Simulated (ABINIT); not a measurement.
# LiTaO3 (R3c): bands and cutoff in G0W0 with ABINIT, part 2 of 2

Aim: raise bands and screening cutoff together for LiTaO3 (R3c) and follow gap and time.

ABINIT 10.8.3; PBE and many-body steps on it, plane waves. Known limits of the many-body steps: not at the basis limit; no spin-orbit coupling; coarse k mesh.

So far. Step 3 (Screening, 2×2×2 mesh, 130 bands, screening to 68.6 eV): Local fields lower ε∞ by 7 %. On a Γ-centred mesh this coarse the value itself is usually too large, while a short band sum pulls it down. Step 4 (130 bands, 68.6 eV): The gap on the mesh goes from 3.95 eV to 5.69 eV, a correction of +1.74 eV.

### Step 6. 180 bands, 90.6 eV

This step: G0W0 on PBE, plane waves, norm-conserving pseudopotentials.

Input file run.abi:

```
acell 3*1.0 Angstrom
rprim 
  2.576999999999 1.487831643701 4.594333333300
  -2.576999999999 1.487831643701 4.594333333300
  -0.000000000000 -2.975663287402 4.594333333300
ntypat 3
znucl 3 73 8
natom 10
typat 1 1 2 2 3 3 3 3 3 3
xred 
  0.280800000000 0.280800000000 0.280800000000
  0.780800000000 0.780800000000 0.780800000000
  0.000900000000 0.000900000000 0.000900000000
  0.500900000000 0.500900000000 0.500900000000
  0.119270000000 0.363700000000 0.726430000000
  0.726430000000 0.119270000000 0.363700000000
  0.363700000000 0.726430000000 0.119270000000
  0.226430000000 0.863700000000 0.619270000000
  0.863700000000 0.619270000000 0.226430000000
  0.619270000000 0.226430000000 0.863700000000
pp_dirpath "pseudos"
pseudos "Li.upf, Ta.upf, O.upf"
ecut 36
ngkpt 2 2 2
nshiftk 1
shiftk 0 0 0
kptopt 1
chksymbreak 0
istwfk *1
occopt 1
irdwfk 1
optdriver 4
nband 180
gwcalctyp 0
ecutsigx 36
symsigma 1
nkptgw 4
kptgw 
  0.0000000000 0.0000000000 0.0000000000
  0.5000000000 0.0000000000 0.0000000000
  0.5000000000 0.5000000000 0.0000000000
  0.5000000000 0.5000000000 0.5000000000
bdgw 
  33 36
  33 36
  33 36
  31 36
ecuteps 3.33
irdscr 1
ppmodel 1
indata_prefix "in"
outdata_prefix "out"
tmpdata_prefix "tmp"
```

Launch:

```sh
$ OMP_NUM_THREADS=1 mpirun -n 8 abinit run.abi > log
```

Numbers of over 12 decimals in the logs are rounded to 6 here.

What it wrote:

```text
.Version 10.8.3 of ABINIT. v10.8.2 released Aug 2026.

 Symmetries : space group R3 c (#161); Bravais hR (rhombohedral)
[... echo of the input left out ...]
== DATASET  1 ==================================================================
-   mpi_nproc: 8, omp_nthreads: 1 (-1 if OMP is not activated)

--- !DatasetInfo
iteration_state: {dtset: 1, }
dimensions: {natom: 10, nkpt: 4, mband: 180, nsppol: 1, nspinor: 1, nspden: 1, mpw: 7372, }
cutoff_energies: {ecut:  36.0, pawecutdg:  -1.0, }
electrons: {nelect:   6.80000000E+01, charge:   0.00000000E+00, occopt:   1.00000000E+00, tsmear:   1.00000000E-02, }

 SIGMA: Calculation of the GW corrections

 Based on a program developped by R.W. Godby, V. Olevano, G. Onida, and L. Reining.
 Incorporated in ABINIT by V. Olevano, G.-M. Rignanese, and M. Torrent.
.Using double precision arithmetic ; gwpc =  8

[... cell and pseudopotentials left out ...]
--------------------------------------------------------------------------------

 ==== K-mesh for the wavefunctions ====
 Number of points in the irreducible wedge :     4
[... list of points left out ...]
 Together with  6 symmetry operations and time-reversal symmetry
 yields     8 points in the full Brillouin Zone.

 ==== Q-mesh for screening function ====
 Number of points in the irreducible wedge :     4
[... list of points left out ...]
 Together with  6 symmetry operations and time-reversal symmetry
 yields     8 points in the full Brillouin Zone.

 vcoul_init : cutoff-mode = AUXILIARY_FUNCTION
 q-points for optical limit:   1
     1)      0.000010    0.000020    0.000030
 setmesh: FFT mesh size selected  =    60x   60x   60
          total number of points  =       216000

 Number of electrons calculated from density =   68.0000; Expected =   68.0000
[...]
33   4.290 -19.940 -24.508   4.636   0.790  -0.266 -19.886   0.054   4.343
       34   4.290 -19.940 -24.508   4.636   0.790  -0.266 -19.886   0.054   4.343
       35   8.239 -15.743  -9.741  -4.006   0.838  -0.194 -14.072   1.672   9.911
[...]
--- !SelfEnergy_ee
iteration_state: {dtset: 1, }
kpoint     : [   0.500,    0.000,    0.000, ]
spin       : 1
KS_gap     :    4.948
QP_gap     :    6.699
Delta_QP_KS:    1.751
data: !SigmaeeData |
     Band     E0 <VxcDFT>   SigX SigC(E0)      Z dSigC/dE  Sig(E)    E-E0       E
[...]
--- !SelfEnergy_ee
iteration_state: {dtset: 1, }
kpoint     : [   0.500,    0.500,    0.000, ]
spin       : 1
KS_gap     :    4.242
QP_gap     :    5.920
Delta_QP_KS:    1.679
data: !SigmaeeData |
     Band     E0 <VxcDFT>   SigX SigC(E0)      Z dSigC/dE  Sig(E)    E-E0       E
[...]
--- !SelfEnergy_ee
iteration_state: {dtset: 1, }
kpoint     : [   0.500,    0.500,    0.500, ]
spin       : 1
KS_gap     :    5.580
QP_gap     :    7.351
Delta_QP_KS:    1.772
data: !SigmaeeData |
     Band     E0 <VxcDFT>   SigX SigC(E0)      Z dSigC/dE  Sig(E)    E-E0       E
[...]
35   9.595 -16.352 -10.148  -4.087   0.832  -0.202 -14.591   1.761  11.356
       36   9.595 -16.352 -10.148  -4.087   0.832  -0.202 -14.591   1.761  11.356

 New Fermi energy :        2.374454E-01 Ha ,    6.461219E+00 eV

 === QP Band Gaps ===
  >>>> For spin  1
   Minimum direct gap =   5.5678 [eV], located at k-point      :   0.0000  0.0000  0.0000
   Fundamental gap    =   5.5678 [eV], Top of valence bands at :   0.0000  0.0000  0.0000
                                       Bottom of conduction at :   0.0000  0.0000  0.0000

== END DATASET(S) ==============================================================
================================================================================

 -outvars: echo values of variables after computation  --------
           etotal      0.0000000000E+00
            nband         180
             nkpt           4
          spgroup         161
 [... the other variables as echoed above ...]

 Calculation completed.
```

Wall time 7.8 s (8 MPI ranks of Arm Neoverse V2, shared host); peak memory 1.8 GiB.

This step gave:

```
G0W0 gap on the mesh                         : 5.568 eV
starting gap on the mesh                     : 3.950 eV
k of the valence top                         : 0, 0, 0
k of the conduction bottom                   : 0, 0, 0
Z at the valence top                         : 0.79
Z at the conduction bottom                   : 0.838
least direct G0W0 gap on the computed points : 5.568 eV
```

Against G0W0 in ABINIT (2×2×2 mesh, 130 bands, screening to 68.6 eV, Godby-Needs plasmon pole), the gap moves by −0.126 eV.

### Step 7. Screening, 2×2×2 mesh, 259 bands, screening to 120.8 eV

This step: RPA screening on PBE, plane waves, norm-conserving pseudopotentials.

Changes to run.abi since step 6:

```diff
@@ -31,21 +31,8 @@
 irdwfk 1
-optdriver 4
-nband 180
-gwcalctyp 0
-ecutsigx 36
-symsigma 1
-nkptgw 4
-kptgw 
-  0.0000000000 0.0000000000 0.0000000000
-  0.5000000000 0.0000000000 0.0000000000
-  0.5000000000 0.5000000000 0.0000000000
-  0.5000000000 0.5000000000 0.5000000000
-bdgw 
-  33 36
-  33 36
-  33 36
-  31 36
-ecuteps 3.33
-irdscr 1
-ppmodel 1
+optdriver 3
+nband 259
+ecuteps 4.44
+inclvkb 2
+awtr 1
+symchi 1
 indata_prefix "in"
```

What it wrote:

```text
.Version 10.8.3 of ABINIT. v10.8.2 released Aug 2026.

 Symmetries : space group R3 c (#161); Bravais hR (rhombohedral)
[... echo of the input left out ...]
== DATASET  1 ==================================================================
-   mpi_nproc: 8, omp_nthreads: 1 (-1 if OMP is not activated)

--- !DatasetInfo
iteration_state: {dtset: 1, }
dimensions: {natom: 10, nkpt: 4, mband: 259, nsppol: 1, nspinor: 1, nspden: 1, mpw: 7372, }
cutoff_energies: {ecut:  36.0, pawecutdg:  -1.0, }
[...]
--------------------------------------------------------------------------------
[... chi0 elements left out ...]
 For q-point:  0.000010 0.000020 0.000030
  dielectric constant =   5.0511
  dielectric constant without local fields =   5.4857

  Average fulfillment of the sum rule on Im[epsilon] for q-point    1 :     76.87  [%]
[... wings left out ...]
  q-point number  2        q = ( 0.500000, 0.000000, 0.000000) [r.l.u.]
--------------------------------------------------------------------------------
[... chi0 elements left out ...]
  Average fulfillment of the sum rule on Im[epsilon] for q-point    2 :     81.01  [%]

 [... 2 further q-points ...]
```

The job ended after 49 s (8 MPI ranks; peak memory 3.8 GiB; 6.6 min of CPU time).

Numbers from this step:

- ε∞ with local fields, on this mesh, along the program's q direction: 5.051
- the same without local fields: 5.486
- plasma frequency: 29.78 eV
- plane waves in the screening matrix: 321

### Step 8. 259 bands, 120.8 eV

This step: G0W0 on PBE, plane waves, norm-conserving pseudopotentials.

Changes to run.abi since step 7:

```diff
@@ -31,8 +31,21 @@
 irdwfk 1
-optdriver 3
+optdriver 4
 nband 259
+gwcalctyp 0
+ecutsigx 36
+symsigma 1
+nkptgw 4
+kptgw 
+  0.0000000000 0.0000000000 0.0000000000
+  0.5000000000 0.0000000000 0.0000000000
+  0.5000000000 0.5000000000 0.0000000000
+  0.5000000000 0.5000000000 0.5000000000
+bdgw 
+  33 36
+  33 36
+  33 36
+  31 36
 ecuteps 4.44
-inclvkb 2
-awtr 1
-symchi 1
+irdscr 1
+ppmodel 1
 indata_prefix "in"
```

What it wrote:

```text
.Version 10.8.3 of ABINIT. v10.8.2 released Aug 2026.

 Symmetries : space group R3 c (#161); Bravais hR (rhombohedral)
[... echo of the input left out ...]
== DATASET  1 ==================================================================
-   mpi_nproc: 8, omp_nthreads: 1 (-1 if OMP is not activated)

--- !DatasetInfo
iteration_state: {dtset: 1, }
dimensions: {natom: 10, nkpt: 4, mband: 259, nsppol: 1, nspinor: 1, nspden: 1, mpw: 7372, }
cutoff_energies: {ecut:  36.0, pawecutdg:  -1.0, }
[...]
Minimum direct gap =   5.5049 [eV], located at k-point      :   0.0000  0.0000  0.0000
   Fundamental gap    =   5.5049 [eV], Top of valence bands at :   0.0000  0.0000  0.0000
                                       Bottom of conduction at :   0.0000  0.0000  0.0000

== END DATASET(S) ==============================================================
================================================================================

 -outvars: echo values of variables after computation  --------
           etotal      0.0000000000E+00
            nband         259
             nkpt           4
          spgroup         161
 [... the other variables as echoed above ...]

 Calculation completed.
```

The job ended after 16 s (8 MPI ranks; peak memory 2.2 GiB).

Numbers from this step:

```yaml
g0w0_gap_on_the_mesh: 5.505 eV
starting_gap_on_the_mesh: 3.950 eV
k_of_the_valence_top: 0, 0, 0
k_of_the_conduction_bottom: 0, 0, 0
least_direct_g0w0_gap_on_the_computed_points: 5.505 eV
```

Against G0W0 in ABINIT (2×2×2 mesh, 180 bands, screening to 90.6 eV, Godby-Needs plasmon pole), the gap moves by −0.063 eV.

### Step 9. Screening, 2×2×2 mesh, 368 bands, screening to 157 eV

This step: RPA screening on PBE, plane waves, norm-conserving pseudopotentials.

Changes to run.abi since step 8:

```diff
@@ -31,21 +31,8 @@
 irdwfk 1
-optdriver 4
-nband 259
-gwcalctyp 0
-ecutsigx 36
-symsigma 1
-nkptgw 4
-kptgw 
-  0.0000000000 0.0000000000 0.0000000000
-  0.5000000000 0.0000000000 0.0000000000
-  0.5000000000 0.5000000000 0.0000000000
-  0.5000000000 0.5000000000 0.5000000000
-bdgw 
-  33 36
-  33 36
-  33 36
-  31 36
-ecuteps 4.44
-irdscr 1
-ppmodel 1
+optdriver 3
+nband 368
+ecuteps 5.77
+inclvkb 2
+awtr 1
+symchi 1
 indata_prefix "in"
```

What it wrote:

```text
.Version 10.8.3 of ABINIT. v10.8.2 released Aug 2026.

 Symmetries : space group R3 c (#161); Bravais hR (rhombohedral)
[... echo of the input left out ...]
== DATASET  1 ==================================================================
-   mpi_nproc: 8, omp_nthreads: 1 (-1 if OMP is not activated)

--- !DatasetInfo
iteration_state: {dtset: 1, }
dimensions: {natom: 10, nkpt: 4, mband: 368, nsppol: 1, nspinor: 1, nspden: 1, mpw: 7372, }
cutoff_energies: {ecut:  36.0, pawecutdg:  -1.0, }
[...]
--------------------------------------------------------------------------------
[... chi0 elements left out ...]
 For q-point:  0.000010 0.000020 0.000030
  dielectric constant =   5.0414
  dielectric constant without local fields =   5.4885

  Average fulfillment of the sum rule on Im[epsilon] for q-point    1 :     84.01  [%]
[... wings left out ...]
  q-point number  2        q = ( 0.500000, 0.000000, 0.000000) [r.l.u.]
--------------------------------------------------------------------------------
[... chi0 elements left out ...]
  Average fulfillment of the sum rule on Im[epsilon] for q-point    2 :     87.16  [%]

 [... 2 further q-points ...]
```

Elapsed: 78 s, on 8 MPI ranks; peak memory 4.3 GiB; 10 min of CPU time.

This step gave:

```
ε∞ with local fields, on this mesh, along the program's q direction : 5.041
the same without local fields                                       : 5.489
plasma frequency                                                    : 29.78 eV
plane waves in the screening matrix                                 : 477
```

### Step 10. 368 bands, 157 eV

This step: G0W0 on PBE, plane waves, norm-conserving pseudopotentials.

Changes to run.abi since step 9:

```diff
@@ -31,8 +31,21 @@
 irdwfk 1
-optdriver 3
+optdriver 4
 nband 368
+gwcalctyp 0
+ecutsigx 36
+symsigma 1
+nkptgw 4
+kptgw 
+  0.0000000000 0.0000000000 0.0000000000
+  0.5000000000 0.0000000000 0.0000000000
+  0.5000000000 0.5000000000 0.0000000000
+  0.5000000000 0.5000000000 0.5000000000
+bdgw 
+  33 36
+  33 36
+  33 36
+  31 36
 ecuteps 5.77
-inclvkb 2
-awtr 1
-symchi 1
+irdscr 1
+ppmodel 1
 indata_prefix "in"
```

What it wrote:

```text
.Version 10.8.3 of ABINIT. v10.8.2 released Aug 2026.

 Symmetries : space group R3 c (#161); Bravais hR (rhombohedral)
[... echo of the input left out ...]
== DATASET  1 ==================================================================
-   mpi_nproc: 8, omp_nthreads: 1 (-1 if OMP is not activated)

--- !DatasetInfo
iteration_state: {dtset: 1, }
dimensions: {natom: 10, nkpt: 4, mband: 368, nsppol: 1, nspinor: 1, nspden: 1, mpw: 7372, }
cutoff_energies: {ecut:  36.0, pawecutdg:  -1.0, }
[...]
Minimum direct gap =   5.4739 [eV], located at k-point      :   0.0000  0.0000  0.0000
   Fundamental gap    =   5.4739 [eV], Top of valence bands at :   0.0000  0.0000  0.0000
                                       Bottom of conduction at :   0.0000  0.0000  0.0000

== END DATASET(S) ==============================================================
================================================================================

 -outvars: echo values of variables after computation  --------
           etotal      0.0000000000E+00
            nband         368
             nkpt           4
          spgroup         161
 [... the other variables as echoed above ...]

 Calculation completed.
```

Wall time 41 s (8 MPI ranks); peak memory 2.9 GiB; 5.4 min of CPU time.

Numbers from this step:

```yaml
g0w0_gap_on_the_mesh: 5.474 eV
starting_gap_on_the_mesh: 3.950 eV
k_of_the_valence_top: 0, 0, 0
k_of_the_conduction_bottom: 0, 0, 0
least_direct_g0w0_gap_on_the_computed_points: 5.474 eV
```

Against G0W0 in ABINIT (2×2×2 mesh, 259 bands, screening to 120.8 eV, Godby-Needs plasmon pole), the gap moves by −0.031 eV.

### Step 11. Screening, 2×2×2 mesh, 519 bands, screening to 201.4 eV

This step: RPA screening on PBE, plane waves, norm-conserving pseudopotentials.

Changes to run.abi since step 10:

```diff
@@ -31,21 +31,8 @@
 irdwfk 1
-optdriver 4
-nband 368
-gwcalctyp 0
-ecutsigx 36
-symsigma 1
-nkptgw 4
-kptgw 
-  0.0000000000 0.0000000000 0.0000000000
-  0.5000000000 0.0000000000 0.0000000000
-  0.5000000000 0.5000000000 0.0000000000
-  0.5000000000 0.5000000000 0.5000000000
-bdgw 
-  33 36
-  33 36
-  33 36
-  31 36
-ecuteps 5.77
-irdscr 1
-ppmodel 1
+optdriver 3
+nband 519
+ecuteps 7.4
+inclvkb 2
+awtr 1
+symchi 1
 indata_prefix "in"
```

What it wrote:

```text
.Version 10.8.3 of ABINIT. v10.8.2 released Aug 2026.

 Symmetries : space group R3 c (#161); Bravais hR (rhombohedral)
[... echo of the input left out ...]
== DATASET  1 ==================================================================
-   mpi_nproc: 8, omp_nthreads: 1 (-1 if OMP is not activated)

--- !DatasetInfo
iteration_state: {dtset: 1, }
dimensions: {natom: 10, nkpt: 4, mband: 519, nsppol: 1, nspinor: 1, nspden: 1, mpw: 7372, }
cutoff_energies: {ecut:  36.0, pawecutdg:  -1.0, }
[...]
--------------------------------------------------------------------------------
[... chi0 elements left out ...]
 For q-point:  0.000010 0.000020 0.000030
  dielectric constant =   5.0327
  dielectric constant without local fields =   5.4897

  Average fulfillment of the sum rule on Im[epsilon] for q-point    1 :     89.53  [%]
[... wings left out ...]
  q-point number  2        q = ( 0.500000, 0.000000, 0.000000) [r.l.u.]
--------------------------------------------------------------------------------
[... chi0 elements left out ...]
  Average fulfillment of the sum rule on Im[epsilon] for q-point    2 :     91.86  [%]

 [... 2 further q-points ...]
```

It took 2.8 min on 8 MPI ranks; peak memory 7.1 GiB; 22 min of CPU time.

Numbers from this step:

```
ε∞ with local fields, on this mesh, along the program's q direction : 5.033
the same without local fields                                       : 5.490
plasma frequency                                                    : 29.78 eV
plane waves in the screening matrix                                 : 683
```

### Step 12. 519 bands, 201.4 eV

This step: G0W0 on PBE, plane waves, norm-conserving pseudopotentials.

Changes to run.abi since step 11:

```diff
@@ -31,8 +31,21 @@
 irdwfk 1
-optdriver 3
+optdriver 4
 nband 519
+gwcalctyp 0
+ecutsigx 36
+symsigma 1
+nkptgw 4
+kptgw 
+  0.0000000000 0.0000000000 0.0000000000
+  0.5000000000 0.0000000000 0.0000000000
+  0.5000000000 0.5000000000 0.0000000000
+  0.5000000000 0.5000000000 0.5000000000
+bdgw 
+  33 36
+  33 36
+  33 36
+  31 36
 ecuteps 7.4
-inclvkb 2
-awtr 1
-symchi 1
+irdscr 1
+ppmodel 1
 indata_prefix "in"
```

What it wrote:

```text
.Version 10.8.3 of ABINIT. v10.8.2 released Aug 2026.

 Symmetries : space group R3 c (#161); Bravais hR (rhombohedral)
[... echo of the input left out ...]
== DATASET  1 ==================================================================
-   mpi_nproc: 8, omp_nthreads: 1 (-1 if OMP is not activated)

--- !DatasetInfo
iteration_state: {dtset: 1, }
dimensions: {natom: 10, nkpt: 4, mband: 519, nsppol: 1, nspinor: 1, nspden: 1, mpw: 7372, }
cutoff_energies: {ecut:  36.0, pawecutdg:  -1.0, }
[...]
Minimum direct gap =   5.4706 [eV], located at k-point      :   0.0000  0.0000  0.0000
   Fundamental gap    =   5.4706 [eV], Top of valence bands at :   0.0000  0.0000  0.0000
                                       Bottom of conduction at :   0.0000  0.0000  0.0000

== END DATASET(S) ==============================================================
================================================================================

 -outvars: echo values of variables after computation  --------
           etotal      0.0000000000E+00
            nband         519
             nkpt           4
          spgroup         161
 [... the other variables as echoed above ...]

 Calculation completed.
```

The job ended after 1.8 min (8 MPI ranks; peak memory 5.7 GiB).

This step gave:

| Item | Value |
| --- | --- |
| G0W0 gap on the mesh | 5.471 eV |
| starting gap on the mesh | 3.950 eV |
| k of the valence top | 0, 0, 0 |
| k of the conduction bottom | 0, 0, 0 |
| least direct G0W0 gap on the computed points | 5.471 eV |

Against G0W0 in ABINIT (2×2×2 mesh, 368 bands, screening to 157 eV, Godby-Needs plasmon pole), the gap moves by −0.003 eV.

### Step 13. Side by side

Times are wall times on 8 MPI ranks of Arm Neoverse V2, shared host, good to a factor of about two. A run's time includes the screening step that it read.

| run | mesh | bands | screening cutoff (eV) | DFT gap (eV) | gap on the mesh (eV) | direct (eV) | ε∞ used | time |
| --- | --- | --- | --- | --- | --- | --- | --- | --- |
| 130 bands, 68.6 eV | 2×2×2 | 130 | 68.6 | 3.950 | 5.694 | 5.694 | 5.10 | 26 s |
| 180 bands, 90.6 eV | 2×2×2 | 180 | 90.6 | 3.950 | 5.568 | 5.568 | 5.09 | 40 s |
| 259 bands, 120.8 eV | 2×2×2 | 259 | 120.8 | 3.950 | 5.505 | 5.505 | 5.05 | 66 s |
| 368 bands, 157 eV | 2×2×2 | 368 | 157 | 3.950 | 5.474 | 5.474 | 5.04 | 2 min |
| 519 bands, 201.4 eV | 2×2×2 | 519 | 201.4 | 3.950 | 5.471 | 5.471 | 5.03 | 4.6 min |

### Step 14. Results

* 130 bands, 68.6 eV: 5.694 eV
* 180 bands, 90.6 eV: 5.568 eV
* 259 bands, 120.8 eV: 5.505 eV
* 368 bands, 157 eV: 5.474 eV
* 519 bands, 201.4 eV: 5.471 eV
* known limits: not at the basis limit; no spin-orbit coupling; coarse k mesh

From the first rung to the last the gap moves by −0.22 eV for 11 times the time. The 2×2×2 mesh is coarse for this cell, which bears on the long-range parts of exchange and screening. The many-body steps are scalar-relativistic: spin-orbit coupling is not in them.

[Paths, hosts, dates, memory and timing lines, banners, echoed tables and standing remarks are left out of the program output.]

[Logs are printed without paths, hosts, clocks, repeated set-up lines and the standing remarks that a program may print on its own settings, such as how far it seeks lower states.]

[Runs of the session that timed out or met a known fault of the program may be left out.]

[Hosts, paths, dates, database ids (printed as entryN), source tags and the programs' standing remarks are cut or masked in the printed files.]

[G0W0 gaps are taken among the corrected bands and points alone; a level outside them can change the order at an edge.]

[Where the unnamed code stands beside ABINIT at settings called matched, ABINIT's density can come from a denser mesh and the files from another edition; pairs whose starting gaps differed by over 0.03 eV were left out, so agreement reads better than it is.]
